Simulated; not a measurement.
**Formation energy and levels of the substitutional impurity B_Mg in MgO (Fm-3m)**

Wanted: the transition levels of a substitutional impurity in MgO (Fm-3m), from a cell of 54 host atoms with 1 Mg taken out and 1 B put in.

Calculated with an electronic-structure code; place-levels on r2SCAN runs: charge-transition levels and formation energies with image-charge correction and potential alignment at the atomic sites; PAW set soft_1.

The experiments to compare with:

“Electronic structure of alkaline earth and post-transition metal oxides” (2009, arxiv:0908.1581) quotes from earlier work for MgO, rocksalt (bulk crystal): band gap (literature experimental gap) 7.83 eV [Literature value based on experiment; other listed experimental values range from 7.7 to …].

**1. Set-up**

The cell holds 54 atoms: 26 Mg, 27 O and 1 B. Cell: a = 8.925 Å, b = 8.925 Å, c = 8.925 Å, α = 60.0°, β = 60.0°, γ = 60.0°. It derives from MgO (space group Fm-3m). Nearest the centre at fractional (0.667, 0.667, 0.333): B51 at 0.00 Å, O28 at 2.10 Å, O44 at 2.10 Å, O32 at 2.10 Å, O34 at 2.10 Å, O46 at 2.10 Å, O50 at 2.10 Å, Mg9 at 2.98 Å.

Structure file:

```xyz
54
Lattice="0.0000 6.3112 6.3112 6.3112 0.0000 6.3112 6.3112 6.3112 0.0000" Properties=species:S:1:pos:R:3 pbc="T T T"
Mg    0.0000    0.0000    0.0000
O     2.1037    2.1037    2.1037
Mg    2.1037    2.1037    0.0000
O     4.2075    4.2075    2.1037
Mg    4.2075    4.2075    0.0000
O     6.3112    6.3112    2.1037
Mg    2.1037    0.0000    2.1037
O     4.2075    2.1037    4.2075
Mg    4.2075    2.1037    2.1037
O     6.3112    4.2075    4.2075
Mg    6.3112    4.2075    2.1037
O     8.4150    6.3112    4.2075
Mg    4.2075    0.0000    4.2075
O     6.3112    2.1037    6.3112
Mg    6.3112    2.1037    4.2075
O     8.4150    4.2075    6.3112
Mg    8.4150    4.2075    4.2075
O    10.5187    6.3112    6.3112
Mg    0.0000    2.1037    2.1037
O     2.1037    4.2075    4.2075
Mg    2.1037    4.2075    2.1037
O     4.2075    6.3112    4.2075
Mg    4.2075    6.3112    2.1037
O     6.3112    8.4150    4.2075
Mg    2.1037    2.1037    4.2075
O     4.2075    4.2075    6.3112
Mg    4.2075    4.2075    4.2075
O     6.3112    6.3112    6.3112
Mg    6.3112    6.3112    4.2075
O     8.4150    8.4150    6.3112
Mg    4.2075    2.1037    6.3112
O     6.3112    4.2075    8.4150
Mg    6.3112    4.2075    6.3112
O     8.4150    6.3112    8.4150
Mg    8.4150    6.3112    6.3112
O    10.5187    8.4150    8.4150
Mg    0.0000    4.2075    4.2075
O     2.1037    6.3112    6.3112
Mg    2.1037    6.3112    4.2075
O     4.2075    8.4150    6.3112
Mg    4.2075    8.4150    4.2075
O     6.3112   10.5187    6.3112
Mg    2.1037    4.2075    6.3112
O     4.2075    6.3112    8.4150
Mg    4.2075    6.3112    6.3112
O     6.3112    8.4150    8.4150
Mg    6.3112    8.4150    6.3112
O     8.4150   10.5187    8.4150
Mg    4.2075    4.2075    8.4150
O     6.3112    6.3112   10.5187
B     6.3112    6.3112    8.4150
O     8.4150    8.4150   10.5187
Mg    8.4150    8.4150    8.4150
O    10.5187   10.5187   10.5187
```

Screening for the image-charge correction: ε∞ = 3.24, ε0 = 10.37, from a response run on this crystal (DFPT, PBEsol) at that run's own cell.

The cell's shortest repeat is 8.9 Å.

**2. What was run first**

A transition level is the Fermi level at which two charge states cost the same, so each charge needs its own total energy, at its own relaxed structure.

Each atom starts 0.05 Å or so off its site in a random direction: a symmetric start keeps its symmetry, and would miss off-centre moves and Jahn–Teller distortions. Forces are taken at one point at (¼, ¼, ¼). The cell holds 1 electron more than the neutral one, with a uniform background that keeps it neutral on the whole.

The sampling was tested on the host first: at the k-points planned (1x1x1 shifted 0.25 0.25 0.25) its energy lies 0.020 eV an atom from the dense-mesh value, under the bound of 0.02 eV set for this test; that bounds the host's error, not the defect's.

One of the inputs; charge, spin and start change from state to state.

qm1.relax/input.yaml reads:

```yaml
crystal:
  lattice:
    - [0.0, 2.10374764, 2.10374764]
    - [2.10374764, 0.0, 2.10374764]
    - [2.10374764, 2.10374764, 0.0]
  atoms:
    - { symbol: Mg, position: [0.0, 0.0, 0.0] }
    - { symbol: O, position: [0.5, 0.5, 0.5] }
  supercell: [3, 3, 3]
  defects: [{ substitution: { at: 50, symbol: B } }]
total_charge: -1
basis:
  ecutwfc: 500
  xc_grid: 2
hamiltonian:
  xc: r2scan
  pseudopotentials: { kind: paw, paw: { folder: soft_1 } }
kpoints:
  mp_grid: { grid: [1, 1, 1], shift: [0.25, 0.25, 0.25] }
scf:
  occupations: { method: fixed }
  max_iter: 80
output:
  forces: true
  charged_corrections: { epsilon: 3.24, static_epsilon: 10.37 }
relax:
  f_tol: 0.02
  max_steps: 80
  random_displacement: { amplitude: 0.05, seed: 9708 }
checkpoint:
  write: "../qm1.relax.run"
  compress: false
  write_wavefunctions: true
  write_every: 100000
```

Run with:

```
> dft run input.yaml --threads 4 --pin off --max-ram 7536MiB --backend cpu --events-out ev --progress --plain --runs-dir out
```

Defect states can disperse in a cell of this size, so the energy is taken again at a 2×2×2 shifted mesh, on the relaxed structure.

The run of this state that the levels use, under r2SCAN:

qm1.point/input.yaml reads:

```yaml
crystal:
  checkpoint: "../qm1.relax.run"
  host: checkpoint
total_charge: -1
basis:
  ecutwfc: 500
  xc_grid: 2
hamiltonian:
  xc: r2scan
  pseudopotentials: { kind: paw, paw: { folder: soft_1 } }
kpoints:
  mp_grid: { grid: [2, 2, 2], shift: [0.5, 0.5, 0.5] }
scf:
  occupations: { method: fermi_dirac, width: 0.01 }
  max_iter: 80
output:
  forces: true
  eigenvalues: true
  charged_corrections:
    epsilon: 3.24
    static_epsilon: 10.37
    defect_position: [0.666667, 0.666667, 0.333333]
  eigenstates: { localisation: true }
  populations: true
  band_densities: [{ bands: [v1, v1] }, { bands: [c1, c1] }]
  write_density: true
  write_potential: true
  volumetric_format: npy
  elf: true
checkpoint:
  read: "../qm1.relax.run"
  write: "../qm1.point.run"
  compress: false
  write_wavefunctions: false
  write_every: 100000
```

Relaxations under r2SCAN at one point at (¼, ¼, ¼); times on 4 threads of Arm Neoverse V1, shared host:

```tsv
charge	moment (μB)	occupations	outcome	steps	largest displacement against the far atoms (Å)	time
−1	0	fixed	converged	12	0.61	2.2 min
0	1	fixed	converged	12	0.69	5.1 min
+1	0	fixed	converged	13	0.92	2.3 min
```

Single points under r2SCAN at a 2×2×2 shifted mesh; times on 4 threads of Arm Neoverse V1, shared host:

```tsv
charge	moment (μB)	occupations	outcome	time
−1	0	fermi-dirac	converged	68 s
0	1	fermi-dirac	converged	2.4 min
+1	0	fermi-dirac	converged	61 s
```

Distances (Å) from B51 to the nearest atoms after relaxation with r2SCAN:

```tsv
charge	moment (μB)	1.	2.	3.	4.	5.	6.
−1	0	O 1.53	O 1.53	O 2.41	O 2.41	Mg 2.53	Mg 2.76
0	1	O 1.54	O 1.54	O 1.54	Mg 2.55	Mg 2.55	Mg 2.55
+1	0	O 1.40	O 1.40	O 1.41	Mg 2.44	Mg 2.44	Mg 2.44
```

**3. place-levels, r2SCAN**

A charged cell interacts with its images and the background, and its potential has another zero than the host's. place-levels removes the first by a point-charge model, screened by the static dielectric constant since the ions have relaxed around the charge, and the second by comparing potentials at atoms far from the defect.

The host is a run of the defect-free crystal in the same cutoffs, grids and k-points, so that basis and sampling errors cancel in part in the differences. The host is run in a cell of 2 atoms on a matching mesh. Its band edges are searched through the zone by a band path, so the gap is smaller than, or equal to, that on the mesh. Chemical potentials are energies per atom of Mg (hcp) and B (alpha-rhombohedral (B12)), run with the same functional and cutoff.

levels.point.yaml reads:

```yaml
host:
  run: host.point.run
states: [qm1.point.run, q0_M1.point.run, qp1.point.run]
geometry_from:
  qm1.point.run: qm1.relax.run
  q0_M1.point.run: q0_M1.relax.run
  qp1.point.run: qp1.relax.run
chemical_potentials:
  Mg:
    energy: -1926.407918
    dataset: "<sha256 of the dataset>"
  B:
    energy: -156.554104
    dataset: <sha256 of the dataset>
epsilon: 3.24
static_epsilon: 10.37
vertical:
  - { from: qm1.point.run, to: qm1.point_neutral.run }
  - { from: qp1.point.run, to: qp1.point_neutral.run }
```

Run with:

```
> dft place-levels levels.point.yaml -- --threads 4 --pin off --max-ram 7536MiB
```

Numbers of over 12 decimals in the logs are rounded to 6 here.

Log:

```text
[... repeated set-up lines and file paths are left out, and long positions are rounded to six places ...]
(+1/0) 4.794 eV above the valence edge, 0.883 eV under the conduction edge
(0/-1) 5.860 eV above the valence edge, in the conduction band
formation energy of charge +1: +1.181 eV with the Fermi level at the valence edge
formation energy of charge 0: +5.976 eV with the Fermi level at the valence edge
formation energy of charge -1: +11.836 eV with the Fermi level at the valence edge
vertical -1 to 0: no energy, since no alignment is typed
  the change from vertical[0].from (qm1.point.run) to vertical[0].to (qm1.point_neutral.run): by its potential at epsilon 3.24 it stands at 0.652 0.666 0.348, with an rms radius of about 1.6 Å (1.0 0.8 1.0 Å across the planes of the cell's vectors); [...]
vertical +1 to 0: no energy, since no alignment is typed
  the change from vertical[1].from (qp1.point.run) to vertical[1].to (qp1.point_neutral.run): by its potential at epsilon 3.24 it stands at 0.519 0.716 0.383, with an rms radius of about 2.4 Å (1.3 1.4 1.4 Å across the planes of the cell's vectors); [...]
  edges by r2scan, gap 5.678 eV; the host is sampled to repeats of 17.85 Å
  the defect's cells are sampled to repeats of 17.85 Å, like sampling
  charge +1: -65691.3590 eV with its correction of +0.066 eV, at epsilon 10.37, aligned at sites: -0.1865 eV, mean over 21 atomic sites at or beyond 4.46 Å from the defect at [0.6667, 0.6667, 0.3333], with -0.000000 for the charge's moments and without [...]
  charge 0: +0.000 eV for its dipole among its images, +0.502 omitted
  charge -1: -65665.3356 eV with its correction of +0.417 eV, at epsilon 10.37, aligned at sites: -0.1647 eV, mean over 21 atomic sites at or beyond 4.46 Å from the defect at [0.6667, 0.6667, 0.3333], with -0.000000 for the charge's moments and without [...]
  of states[2] (qp1.point.run): it parts from the run at its places by a charge that spreads by about 1.4 Å along one vector (1.3 Å or more is wide), by its potential at epsilon 3.24, taken for that of held ions (one typed too small widens it), where the cell [...]
  of states[1] (q0_M1.point.run): its alignment with the host at atomic sites is doubtful: the cell is too small to show whether the defect's potential has decayed: take a larger one; [...]
  of states[0] (qm1.point.run): its alignment with the host at atomic sites is doubtful: the cell is too small to show whether the defect's potential has decayed: take a larger one; [...]
  of vertical[0].to (qm1.point_neutral.run): stability_check_not_made
  of vertical[1].from (qp1.point.run): it parts from the run at its places by a charge that spreads by about 1.4 Å along one vector (1.3 Å or more is wide), by its potential at epsilon 3.24, taken for that of held ions (one typed too small widens it), where [...]
  of vertical[1].to (qp1.point_neutral.run): its moments are held at its close (magnetization.spin_locking), by a field of 0.216 eV a Bohr magneton, and its energy and levels are of the state that this holds: a run that lets them go can end lower; [...]
```

Run time: 0.34 s. Hardware: 4 threads of Arm Neoverse V1, shared host.

Levels between the charges placed, in eV above the valence top:

```tsv
	gap (eV)	(+1/0)	(0/−1)
r2SCAN	5.68	4.79	5.86
```

Corrections by state:

```tsv
charge	moment (μB)	image terms and alignment (eV)	band filling (eV)	ε used	over the lowest of its charge, as the program ranks them, band filling apart (eV)
+1	0.0	0.066	-	10.37	0.000
0	1.0	0.000	-	-	0.000
−1	0.0	0.417	-	10.37	0.000
```

The charged structures listed were also run neutral, and place-levels reads from each pair, by the potential or the spins, how wide the charge is by which they differ; that can be the carrier of either run.

```tsv
charge	rms radius (Å)	spread where it is widest against the cell (Å)	wide from (Å)	reading
+1	2.4	1.44	1.26	wide
−1	1.6	0.95	1.26	narrow
```

The neutral runs of these pairs need not share the spin of the lowest neutral state, and very wide values only mean spread over the cell.

From the program's caveats on the states, each cut to its opening words:

- charge +1: it parts from the run at its places by a charge that spreads by about 1.4 Å along one vector (1.3 Å or more is wide), by its potential at epsilon 3.24, taken [...]
- charge +1, 0 (1 μB), −1: its alignment with the host at atomic sites is doubtful: the cell is too small to show whether the defect's potential has decayed: take a larger one
- charge +1: the far atoms show a dipole or second moment of the defect's charge, for which the correction takes or leaves out 0.442 eV: further moments aren't read, and [...]
- charge 0 (1 μB): the far atoms show a dipole or second moment of the defect's charge, for which the correction takes or leaves out 0.502 eV: further moments aren't read, and [...]
- charge 0 (1 μB): flagged: stability check not made
- charge −1: the far atoms show a dipole or second moment of the defect's charge, for which the correction takes or leaves out 0.357 eV: further moments aren't read, and [...]

The host's formation energy from the elements is -2.963 eV per atom; it sets how far the chemical potentials can move.

Limit set by the element alone; other compounds of these elements are not counted. Chemical potentials from the elements' reference states: Mg 0.00 eV, O -5.93 eV, B 0.00 eV. Formation energy by charge state (Mg-rich; gap 5.68 eV):

```tsv
charge	at valence top (eV)	at conduction bottom (eV)	correction included (eV)
+1	1.18	6.86	0.07
0	5.98	5.98	0.00
−1	11.84	6.16	0.42
```

(Fermi level (eV), lowest formation energy (eV)): (0.00, 1.18), (0.52, 1.70), (1.03, 2.21), (1.55, 2.73), (2.06, 3.24), (2.58, 3.76), (3.10, 4.28), (3.61, 4.80), (4.13, 5.31), (4.65, 5.83), (5.16, 5.98), (5.68, 5.98)

Limit set by the element alone; other compounds of these elements are not counted. Chemical potentials from the elements' reference states: O 0.00 eV, Mg -5.93 eV, B 0.00 eV. Formation energy by charge state (O-rich; gap 5.68 eV):

```tsv
charge	at valence top (eV)	at conduction bottom (eV)	correction included (eV)
+1	-4.74	0.93	0.07
0	0.05	0.05	0.00
−1	5.91	0.23	0.42
```

```csv
Fermi level (eV),lowest formation energy (eV)
0.00,-4.74
0.52,-4.23
1.03,-3.71
1.55,-3.20
2.06,-2.68
2.58,-2.17
3.10,-1.64
3.61,-1.13
4.13,-0.61
4.65,-0.10
5.16,0.05
5.68,0.05
```

**4. Effect of the sampling**

The relaxations' own energies give the levels at their sampling, for comparison.

levels.relax_mesh.yaml reads:

```yaml
host:
  run: host.relax.run
states: [qm1.relax.run, q0_M1.relax.run, qp1.relax.run]
chemical_potentials:
  Mg:
    energy: -1926.407918
    dataset: "<sha256 of the dataset>"
  B:
    energy: -156.554104
    dataset: <sha256 of the dataset>
```

Run with:

```
> dft place-levels levels.relax_mesh.yaml -- --threads 4 --pin off --max-ram 7536MiB
```

Log:

```text
(+1/0) 4.714 eV above the valence edge, 0.945 eV under the conduction edge
(0/-1) 5.661 eV above the valence edge, in the conduction band
formation energy of charge +1: +1.125 eV with the Fermi level at the valence edge
formation energy of charge 0: +5.839 eV with the Fermi level at the valence edge
formation energy of charge -1: +11.500 eV with the Fermi level at the valence edge
  edges by r2scan, gap 5.659 eV; the host is sampled to repeats of 8.93 Å
[... the lines on each state left out ...]
```

The job ended after 0.12 s (4 threads).

Levels between neighbouring charges, in eV above the valence top:

```tsv
	gap (eV)	(+1/0)	(0/−1)
one point at (¼, ¼, ¼)	5.66	4.71	5.66
a 2×2×2 shifted mesh	5.68	4.79	5.86
```

Going from one point at (¼, ¼, ¼) to a 2×2×2 shifted mesh moves the levels that carry no band-filling term by up to 0.20 eV and formation energies against the elements by up to 0.34 eV.

**5. Results**

| Property | Result |
| --- | --- |
| gap of the host | 5.68 eV (r2SCAN) |
| level (plus 1/0) | 4.79 eV above the valence top |
| level (0/minus 1) | 5.86 eV above the valence top, past the conduction bottom |
| lowest of the charges placed, just above the valence top (0.02 eV) | +1 |
| lowest of the charges placed, just below the conduction bottom (0.02 eV) | 0 |
| lowest formation energy at mid-gap of the charges run, Mg-rich | 4.02 eV |
| lowest formation energy at mid-gap of the charges run, O-rich | -1.90 eV |

In words: Of the charges placed (−1, 0 and +1), the lowest changes at 4.79 eV (+1/0) above the valence top, in a gap of 5.68 eV. Charges above +1 were not placed, so these runs say nothing of levels that involve them. States placed: +1 at 0 μB; 0 at 1 μB; −1 at 0 μB. Other spin states or structures, where not listed, weren't placed. At charge +1 the atom put in ends up to 0.9 Å from its starting place, so the name tells the start alone and the levels can join different sites. B is taken at its element; compounds, which aren't counted here, bound the chemical potentials and would shift these formation energies. Going from one point at (¼, ¼, ¼) to a 2×2×2 shifted mesh moves the levels that carry no band-filling term by up to 0.20 eV and formation energies against the elements by up to 0.34 eV. The program doubts the alignment of potentials for at least one state, a sign that the cell is small. Keep in mind: the images are only 8.9 Å apart; r2SCAN makes the gap too small and tends to spread out bound carriers; where a gas molecule sets a chemical potential or the host's formation energy, its binding is uncorrected; force components of up to 0.41 eV/Å remain in a run at the final settings.

Computed beside measured:

```
                             quantity  measured           r2SCAN
band gap (least gap of the host) (eV)      7.83  5.68 (-2.15 eV)
```

Measured values from arxiv:0908.1581 (2009).

How well it matches: The band gap is off by -2.15 eV: a clear miss. Local and semilocal functionals usually give gaps below the measured ones. Zero-point and thermal motion shift the measured gap.

[Logs are printed without paths, hosts, clocks, repeated set-up lines and the standing remarks that a program may print on its own settings, such as how far it seeks lower states.]

[Hosts, paths, dates, database ids (printed as entryN), source tags and the programs' standing remarks are cut or masked in the printed files.]

[Where a table of states has a column of steps, it counts the stored structures, which are thinned; the runs took as many ionic steps or more.]

[A defect's name tells the site on which it was built; relaxed atoms can leave that site.]

[For some hosts the program warned that the k-mesh of the response run may be too coarse for force constants and the static dielectric constant; such warnings are not shown here.]
